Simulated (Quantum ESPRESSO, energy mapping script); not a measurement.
# CrPdO2: exchange couplings from total energies, part 2 of 2

Wanted: the magnetic order of CrPdO2, its couplings and an estimate of its ordering temperature, by PBE+U (3.5 eV), QE, GBRV.

PBE with U = 3.5 eV on Cr d, ortho-atomic projectors; plane waves, U on orthogonalised atomic orbitals unless named otherwise, collinear spin, no spin–orbit coupling.

So far. Step 3 (Parallel start in cell A (8 atoms)): The run ends ferromagnetic.

### 4. Run 2 (compensated +−; cell A, 8 atoms)

Level of this step: PBE with U = 3.5 eV on Cr d, ortho-atomic projectors, GBRV potentials (Quantum ESPRESSO).

This order reverses 4 of the 6 neighbours at 2.94 Å and 4 of the 6 neighbours at 6.25 Å, counted for an average magnetic atom.

pw.in reads:

```
&control
  calculation = 'scf'
  prefix = 'pw'
  outdir = './tmp/'
  pseudo_dir = './pseudo/'
  verbosity = 'low'
/
&system
  ibrav = 0
  nat = 8
  ntyp = 4
  ecutwfc = 45
  ecutrho = 360
  nbnd = 61
  occupations = 'smearing'
  smearing = 'fd'
  degauss = 0.00367493
  nspin = 2
  starting_magnetization(1) = 0.2143
  starting_magnetization(2) = -0.2143
/
&electrons
  conv_thr = 2.0e-08
  electron_maxstep = 120
  mixing_beta = 0.3
  mixing_mode = 'plain'
/
ATOMIC_SPECIES
  Cr1 51.9961 Cr.upf
  Cr2 51.9961 Cr.upf
  Pd 106.4200 Pd.upf
  O 15.9990 O.upf
CELL_PARAMETERS angstrom
  -1.47205629 2.54967629 0.00000000
  -4.41616887 -2.54967629 0.00000000
  1.47205629 0.84989209 6.01939764
ATOMIC_POSITIONS crystal
  Cr1 0.50000000 0.00000000 0.50000000
  Cr2 0.00000000 0.50000000 0.50000000
  Pd 0.50000000 0.50000000 0.00000000
  Pd 0.00000000 0.00000000 0.00000000
  O 0.50000000 0.38867409 0.66602227
  O 0.00000000 0.88867409 0.66602227
  O 0.50000000 0.61132591 0.33397773
  O 0.00000000 0.11132591 0.33397773
K_POINTS automatic
  10 6 5 0 0 0
HUBBARD {ortho-atomic}
U Cr1-3d 3.5
U Cr2-3d 3.5
```

Launch:

```bash
> OMP_NUM_THREADS=1 mpirun -n 4 pw.x -nk 4 -in pw.in > pw.out
```

What it wrote:

```text
[banner, memory and clock lines left out]
Program PWSCF v.7.5 starts
[...]
unit-cell volume          =     609.8445 (a.u.)^3
     number of atoms/cell      =            8
[...]
number of electrons       =        84.00
     number of Kohn-Sham states=           61
     kinetic-energy cutoff     =      45.0000  Ry
     charge density cutoff     =     360.0000  Ry
     scf convergence threshold =      2.0E-08
[...]
Exchange-correlation= SLA  PW   PBE  PBE
[...]
Hubbard projectors: ortho-atomic
     Hubbard parameters of DFT+U (Dudarev formulation) in eV:
[...]
atomic species   magnetization
[...]
4 Sym. Ops., with inversion, found
[...]
number of k points=    96  Fermi-Dirac smearing, width (Ry)=  0.0037
[...]
Number of occupied Hubbard levels =    6.8000
     Atomic wfc used for Hubbard projectors are orthogonalized
[...]
iteration #  1     ecut=    45.00 Ry     beta= 0.30
[...]
Number of occupied Hubbard levels =   15.2706
[...]
total energy              =    -849.86330517 Ry
     estimated scf accuracy    <      64.88176160 Ry
     total magnetization       =     0.00 Bohr mag/cell
     absolute magnetization    =     4.87 Bohr mag/cell
     iteration #  2     ecut=    45.00 Ry     beta= 0.30
[...]
total energy              =    -872.46328018 Ry
     estimated scf accuracy    <     128.26816307 Ry
     total magnetization       =    -0.00 Bohr mag/cell
     absolute magnetization    =     0.44 Bohr mag/cell
     iteration #  3     ecut=    45.00 Ry     beta= 0.30
[...]
total energy              =    -878.32974971 Ry
     estimated scf accuracy    <      29.36762928 Ry
     total magnetization       =    -0.00 Bohr mag/cell
     absolute magnetization    =     0.68 Bohr mag/cell
[...]
total energy              =    -877.53487199 Ry
[...]
iteration # 19     ecut=    45.00 Ry     beta= 0.30
[...]
total energy              =    -877.53487205 Ry
     estimated scf accuracy    <       0.00000002 Ry
     total magnetization       =     0.00 Bohr mag/cell
     absolute magnetization    =     6.29 Bohr mag/cell
     iteration # 20     ecut=    45.00 Ry     beta= 0.30
[...]
Magnetic moment per site  (integrated on atomic sphere of radius R)
     atom   1 (R=0.276)  charge= 10.8816  magn=  2.4436
     atom   2 (R=0.276)  charge= 10.8816  magn= -2.4436
     atom   3 (R=0.282)  charge= 11.9980  magn= -0.0073
[...]
atom   7 (R=0.276)  charge=  5.5017  magn=  0.0070
     atom   8 (R=0.276)  charge=  5.5017  magn= -0.0070
     End of self-consistent calculation
     =================== HUBBARD OCCUPATIONS ===================
     ------------------------ ATOM    1 ------------------------
     Tr[ns(  1)] (up, down, total) =   3.57025  0.58597  4.15623
     Atomic magnetic moment for atom   1 =   2.98428
     SPIN  1
     eigenvalues:
       0.304  0.315  0.983  0.983  0.985
     eigenvectors (columns):
      -0.000 -0.009  0.000  0.989  0.148
      -0.395  0.690 -0.306  0.084 -0.517
[...]
occupation matrix ns (before diag.):
[...]
SPIN  2
     eigenvalues:
[...]
eigenvectors (columns):
[...]
occupation matrix ns (before diag.):
[...]
------------------------ ATOM    2 ------------------------
     Tr[ns(  2)] (up, down, total) =   0.58597  3.57026  4.15623
     Atomic magnetic moment for atom   2 =  -2.98429
     SPIN  1
     eigenvalues:
[...]
eigenvectors (columns):
[...]
occupation matrix ns (before diag.):
[...]
SPIN  2
     eigenvalues:
[...]
eigenvectors (columns):
[...]
occupation matrix ns (before diag.):
[...]
0.002  0.003 -0.327  0.731  0.005
       0.003 -0.324  0.003  0.005  0.737
     Number of occupied Hubbard levels =    8.3125
     Number of k-points >= 100: set verbosity='high' to print the bands.
     the Fermi energy is    13.2426 ev
!    total energy              =    -877.53487209 Ry
     estimated scf accuracy    <          5.3E-09 Ry
     smearing contrib. (-TS)   =      -0.00093834 Ry
     internal energy E=F+TS    =    -877.53393375 Ry
     The total energy is F=E-TS. E is the sum of the following terms:
     one-electron contribution =    -319.04559959 Ry
     hartree contribution      =     212.04766897 Ry
     xc contribution           =    -137.16029707 Ry
     ewald contribution        =    -633.62375290 Ry
     Hubbard energy            =       0.24804683 Ry
     total magnetization       =    -0.00 Bohr mag/cell
     absolute magnetization    =     6.29 Bohr mag/cell
     convergence has been achieved in  20 iterations
```

Wall time 5.2 min (4 MPI ranks of Arm Neoverse V2, shared host); peak memory 1.4 GiB; 21 min of CPU time.

Spin moment in the sphere by atom:

| atom | spin moment in the sphere (μB) |
| --- | --- |
| Cr1 | 2.44 |
| Cr2 | -2.44 |
| Pd3 | -0.01 |
| Pd4 | 0.01 |
| O5 | 0.01 |
| O6 | -0.01 |
| O7 | 0.01 |
| O8 | -0.01 |

The run ends antiferromagnetic, 7.81 meV a magnetic atom below the parallel order of its cell (energies taken at zero occupation width, not the printed F).

### 5. Order 3: parallel, cell B of 8 atoms

The parallel order again, as the reference for this cell.

This run holds the same structure in another cell (α 105.8 → 97.8°, β 90.0 → 103.6°).

pw.in reads:

```
&control
  calculation = 'scf'
  prefix = 'pw'
  outdir = './tmp/'
  pseudo_dir = './pseudo/'
  verbosity = 'low'
/
&system
  ibrav = 0
  nat = 8
  ntyp = 3
  ecutwfc = 45
  ecutrho = 360
  nbnd = 64
  occupations = 'smearing'
  smearing = 'fd'
  degauss = 0.00367493
  nspin = 2
  starting_magnetization(1) = 0.2143
/
&electrons
  conv_thr = 2.0e-08
  electron_maxstep = 120
  mixing_beta = 0.3
  mixing_mode = 'plain'
/
ATOMIC_SPECIES
  Cr 51.9961 Cr.upf
  Pd 106.4200 Pd.upf
  O 15.9990 O.upf
CELL_PARAMETERS angstrom
  -2.94411258 0.00000000 0.00000000
  0.00000000 5.09935257 0.00000000
  1.47205629 -0.84989209 -6.01939764
ATOMIC_POSITIONS crystal
  Cr 0.25000000 0.75000000 0.50000000
  Cr 0.75000000 0.25000000 0.50000000
  Pd 0.00000000 0.00000000 0.00000000
  Pd 0.50000000 0.50000000 0.00000000
  O 0.66698886 0.55566295 0.33397773
  O 0.16698886 0.05566296 0.33397773
  O 0.83301114 0.94433705 0.66602227
  O 0.33301114 0.44433704 0.66602227
K_POINTS automatic
  10 6 10 0 0 0
HUBBARD {ortho-atomic}
U Cr-3d 3.5
```

What it wrote:

```text
[banner, memory and clock lines left out]
Program PWSCF v.7.5 starts
[...]
unit-cell volume          =     609.8445 (a.u.)^3
     number of atoms/cell      =            8
[...]
number of electrons       =        84.00
     number of Kohn-Sham states=           64
     kinetic-energy cutoff     =      45.0000  Ry
     charge density cutoff     =     360.0000  Ry
[...]
The total energy is F=E-TS. E is the sum of the following terms:
     one-electron contribution =    -319.10918754 Ry
     hartree contribution      =     212.12879004 Ry
     xc contribution           =    -137.17415599 Ry
     ewald contribution        =    -633.62375331 Ry
     Hubbard energy            =       0.24553951 Ry
     total magnetization       =     5.89 Bohr mag/cell
     absolute magnetization    =     6.32 Bohr mag/cell
     convergence has been achieved in  18 iterations
[key lines of the parts left out:]
!    total energy              =    -877.53373634 Ry
the Fermi energy is    13.2293 ev
```

It took 8.8 min on 4 MPI ranks; peak memory 1.9 GiB; 35 min of CPU time.

The run ends ferromagnetic. For each magnetic atom its energy differs from the parallel run of the first cell by 0.03 meV, an error that one common reference would have brought in.

### 6. Order 4: compensated +−, cell B of 8 atoms

This order reverses 4 of the 6 neighbours at 2.94 Å and 2 of the 6 neighbours at 6.25 Å, counted for an average magnetic atom.

Edit pw.in of step 5 so:

```diff
@@ -10,6 +10,6 @@
   nat = 8
-  ntyp = 3
+  ntyp = 4
   ecutwfc = 45
   ecutrho = 360
-  nbnd = 64
+  nbnd = 61
   occupations = 'smearing'
@@ -19,2 +19,3 @@
   starting_magnetization(1) = 0.2143
+  starting_magnetization(2) = -0.2143
 /
@@ -27,3 +28,4 @@
 ATOMIC_SPECIES
-  Cr 51.9961 Cr.upf
+  Cr1 51.9961 Cr.upf
+  Cr2 51.9961 Cr.upf
   Pd 106.4200 Pd.upf
@@ -35,4 +37,4 @@
 ATOMIC_POSITIONS crystal
-  Cr 0.25000000 0.75000000 0.50000000
-  Cr 0.75000000 0.25000000 0.50000000
+  Cr1 0.25000000 0.75000000 0.50000000
+  Cr2 0.75000000 0.25000000 0.50000000
   Pd 0.00000000 0.00000000 0.00000000
@@ -46,2 +48,3 @@
 HUBBARD {ortho-atomic}
-U Cr-3d 3.5
+U Cr1-3d 3.5
+U Cr2-3d 3.5
```

What it wrote:

```text
[banner, memory and clock lines left out]
Program PWSCF v.7.5 starts
[...]
unit-cell volume          =     609.8445 (a.u.)^3
     number of atoms/cell      =            8
[...]
number of electrons       =        84.00
     number of Kohn-Sham states=           61
     kinetic-energy cutoff     =      45.0000  Ry
     charge density cutoff     =     360.0000  Ry
[...]
The total energy is F=E-TS. E is the sum of the following terms:
     one-electron contribution =    -319.04336047 Ry
     hartree contribution      =     212.04335513 Ry
     xc contribution           =    -137.15880657 Ry
     ewald contribution        =    -633.62375331 Ry
     Hubbard energy            =       0.24842085 Ry
     total magnetization       =    -0.00 Bohr mag/cell
     absolute magnetization    =     6.24 Bohr mag/cell
     convergence has been achieved in  20 iterations
[key lines of the parts left out:]
!    total energy              =    -877.53508940 Ry
the Fermi energy is    13.2453 ev
```

Elapsed: 9 min, on 4 MPI ranks; peak memory 1.9 GiB; 36 min of CPU time.

The run ends antiferromagnetic, 9.29 meV a magnetic atom below the parallel order of its cell (energies taken at zero occupation width, not the printed F).

### 7. Run 5 (parallel; cell C, 8 atoms)

A new cell needs its own zero of energy.

This run holds the same structure in another cell (b 5.099 → 2.944 Å, c 6.255 → 12.158 Å, α 97.8 → 83.0°, β 103.6 → 83.0°, γ 90.0 → 60.0°).

pw.in reads:

```
&control
  calculation = 'scf'
  prefix = 'pw'
  outdir = './tmp/'
  pseudo_dir = './pseudo/'
  verbosity = 'low'
/
&system
  ibrav = 0
  nat = 8
  ntyp = 3
  ecutwfc = 45
  ecutrho = 360
  nbnd = 64
  occupations = 'smearing'
  smearing = 'fd'
  degauss = 0.00367493
  nspin = 2
  starting_magnetization(1) = 0.2143
/
&electrons
  conv_thr = 2.0e-08
  electron_maxstep = 120
  mixing_beta = 0.3
  mixing_mode = 'plain'
/
ATOMIC_SPECIES
  Cr 51.9961 Cr.upf
  Pd 106.4200 Pd.upf
  O 15.9990 O.upf
CELL_PARAMETERS angstrom
  1.47205629 -2.54967629 0.00000000
  2.94411258 0.00000000 0.00000000
  1.47205629 -0.84989210 12.03879528
ATOMIC_POSITIONS crystal
  Cr 0.75000000 0.75000000 0.75000000
  Cr 0.25000000 0.25000000 0.25000000
  Pd 0.00000000 0.00000000 0.00000000
  Pd 0.50000000 0.50000000 0.50000000
  O 0.55566295 0.55566295 0.33301114
  O 0.05566296 0.05566296 0.83301114
  O 0.94433705 0.94433705 0.16698886
  O 0.44433704 0.44433704 0.66698886
K_POINTS automatic
  12 12 12 0 0 0
HUBBARD {ortho-atomic}
U Cr-3d 3.5
```

What it wrote:

```text
[banner, memory and clock lines left out]
Program PWSCF v.7.5 starts
[...]
unit-cell volume          =     609.8445 (a.u.)^3
     number of atoms/cell      =            8
[...]
number of electrons       =        84.00
     number of Kohn-Sham states=           64
     kinetic-energy cutoff     =      45.0000  Ry
     charge density cutoff     =     360.0000  Ry
[...]
The total energy is F=E-TS. E is the sum of the following terms:
     one-electron contribution =    -319.11683451 Ry
     hartree contribution      =     212.13630786 Ry
     xc contribution           =    -137.17443307 Ry
     ewald contribution        =    -633.62375604 Ry
     Hubbard energy            =       0.24587886 Ry
     total magnetization       =     5.78 Bohr mag/cell
     absolute magnetization    =     6.39 Bohr mag/cell
     convergence has been achieved in  20 iterations
[key lines of the parts left out:]
!    total energy              =    -877.53383887 Ry
the Fermi energy is    13.3015 ev
```

Elapsed: 9.9 min, on 4 MPI ranks; peak memory 1.9 GiB.

The run ends ferromagnetic. For each magnetic atom its energy differs from the parallel run of the first cell by -0.56 meV, an error that one common reference would have brought in.

### 8. Order 6: compensated +−, cell C of 8 atoms

This order reverses 0 of the 6 neighbours at 2.94 Å and 6 of the 6 neighbours at 6.25 Å, counted for an average magnetic atom.

Edit pw.in of step 7 so:

```diff
@@ -10,6 +10,6 @@
   nat = 8
-  ntyp = 3
+  ntyp = 4
   ecutwfc = 45
   ecutrho = 360
-  nbnd = 64
+  nbnd = 61
   occupations = 'smearing'
@@ -19,2 +19,3 @@
   starting_magnetization(1) = 0.2143
+  starting_magnetization(2) = -0.2143
 /
@@ -27,3 +28,4 @@
 ATOMIC_SPECIES
-  Cr 51.9961 Cr.upf
+  Cr1 51.9961 Cr.upf
+  Cr2 51.9961 Cr.upf
   Pd 106.4200 Pd.upf
@@ -35,4 +37,4 @@
 ATOMIC_POSITIONS crystal
-  Cr 0.75000000 0.75000000 0.75000000
-  Cr 0.25000000 0.25000000 0.25000000
+  Cr1 0.75000000 0.75000000 0.75000000
+  Cr2 0.25000000 0.25000000 0.25000000
   Pd 0.00000000 0.00000000 0.00000000
@@ -46,2 +48,3 @@
 HUBBARD {ortho-atomic}
-U Cr-3d 3.5
+U Cr1-3d 3.5
+U Cr2-3d 3.5
```

What it wrote:

```text
[banner, memory and clock lines left out]
Program PWSCF v.7.5 starts
[...]
unit-cell volume          =     609.8445 (a.u.)^3
     number of atoms/cell      =            8
[...]
number of electrons       =        84.00
     number of Kohn-Sham states=           61
     kinetic-energy cutoff     =      45.0000  Ry
     charge density cutoff     =     360.0000  Ry
[...]
The total energy is F=E-TS. E is the sum of the following terms:
     one-electron contribution =    -319.10878553 Ry
     hartree contribution      =     212.12690304 Ry
     xc contribution           =    -137.17261907 Ry
     ewald contribution        =    -633.62375604 Ry
     Hubbard energy            =       0.24603560 Ry
     total magnetization       =    -0.00 Bohr mag/cell
     absolute magnetization    =     6.28 Bohr mag/cell
     convergence has been achieved in  19 iterations
[key lines of the parts left out:]
!    total energy              =    -877.53350818 Ry
the Fermi energy is    13.3026 ev
```

It took 9.1 min on 4 MPI ranks; peak memory 2 GiB.

The run ends antiferromagnetic, 3.22 meV a magnetic atom above the parallel order of its cell (energies taken at zero occupation width, not the printed F).

### 9. The fit

Each energy difference is a sum of couplings weighted by the pairs that the order reverses. A few near shells are fitted to the differences by least squares. Energies are those extrapolated to zero occupation width, not the free energies F.

The orders that converged (zero: parallel moments in the same cell):

| order | atoms | energy (meV a magnetic atom) | moments (μB) | moments kept as typed | opposed neighbours at 2.94, 6.25 Å |
| --- | --- | --- | --- | --- | --- |
| parallel in cell A | 8 | 0.00 | 2.47 | yes | 0, 0 |
| compensated +− in cell A | 8 | -7.81 | 2.44 | yes | 4, 4 |
| parallel in cell B | 8 | 0.00 | 2.47 | yes | 0, 0 |
| compensated +− in cell B | 8 | -9.29 | 2.44 | yes | 4, 2 |
| parallel in cell C | 8 | 0.00 | 2.47 | yes | 0, 0 |
| compensated +− in cell C | 8 | 3.22 | 2.47 | yes | 0, 6 |

The Heisenberg fit (each pair counts twice, positive J is ferromagnetic):

| pair | distance (Å) | neighbours | J (meV) |
| --- | --- | --- | --- |
| Cr–Cr | 2.94 | 6 | -1.27 |
| Cr–Cr | 6.25 | 6 | 0.273 |

These orders cannot tell some unfitted shells from fitted ones: the value at 2.94 Å holds J(2.94) + J(5.10) + 2 J(7.79) and the value at 6.25 Å holds J(6.25) + 2 J(7.51); other unfitted shells add to the values wholly or in part. No temperature is drawn.

Adding the shell at 6.91 Å gives -1.3, 0.29 and -0.026 meV, an exact solve that tests nothing.

The script's first fit took in one more shell; these couplings were computed anew from the same energies.

### 10. What came out

```json
{"lowest order tried": "compensated +− in cell B", "largest fitted value (a combination of shells), Cr–Cr at 2.94 Å": "-1.27 meV"}
```

Of the orders tried, CrPdO2 prefers the order “compensated +− in cell B” under PBE+U (3.5 eV), QE, GBRV, with 4 of 6 neighbours at 2.94 Å and 2 of 6 neighbours at 6.25 Å opposed. Orders that were not tried, spirals among them, may lie lower. The largest fitted value is -1.3 meV, at 2.94 Å. It is a combination of shells that these orders cannot split, so neither its size nor its sign can be laid on that pair alone. The orders also reverse pairs at 5.10 and 6.91 Å, which are not fitted, so the fitted values hold their part too. No fitted order reverses the pairs at 5.89 Å, so their coupling is unknown and is set to zero in the model. With 3 differences for 2 couplings the fit misses by 0.19 meV at most, a small part of the spread. Taking in the shell at 6.91 Å as well gives -1.3, 0.29 and -0.026 meV. The shorter fit, which has an equation to spare, is the one used. In the fitted orders moments change by up to 1.3 % against the parallel run of the same cell, so their size stays put. Every order is gapless on its mesh at this level. In a metal exchange reaches farther, and a short model of fixed moments is less apt; where the compound is in fact an insulator, these couplings come from a wrongly metallic state. With a near shell that the orders cannot separate, no temperature is given.

[Logs and program files are shortened in this print: banners, set-up blocks, solver, clock and traceback lines can be left out without a mark of their own.]

[Logs are printed without paths, hosts, clocks, repeated set-up lines and the standing remarks that a program may print on its own settings, such as how far it seeks lower states.]

[Hosts, paths, dates, database ids (printed as entryN), source tags and the programs' standing remarks are cut or masked in the printed files.]

[Where a cell is said to come from a database of computed structures, the database is the Materials Project.]
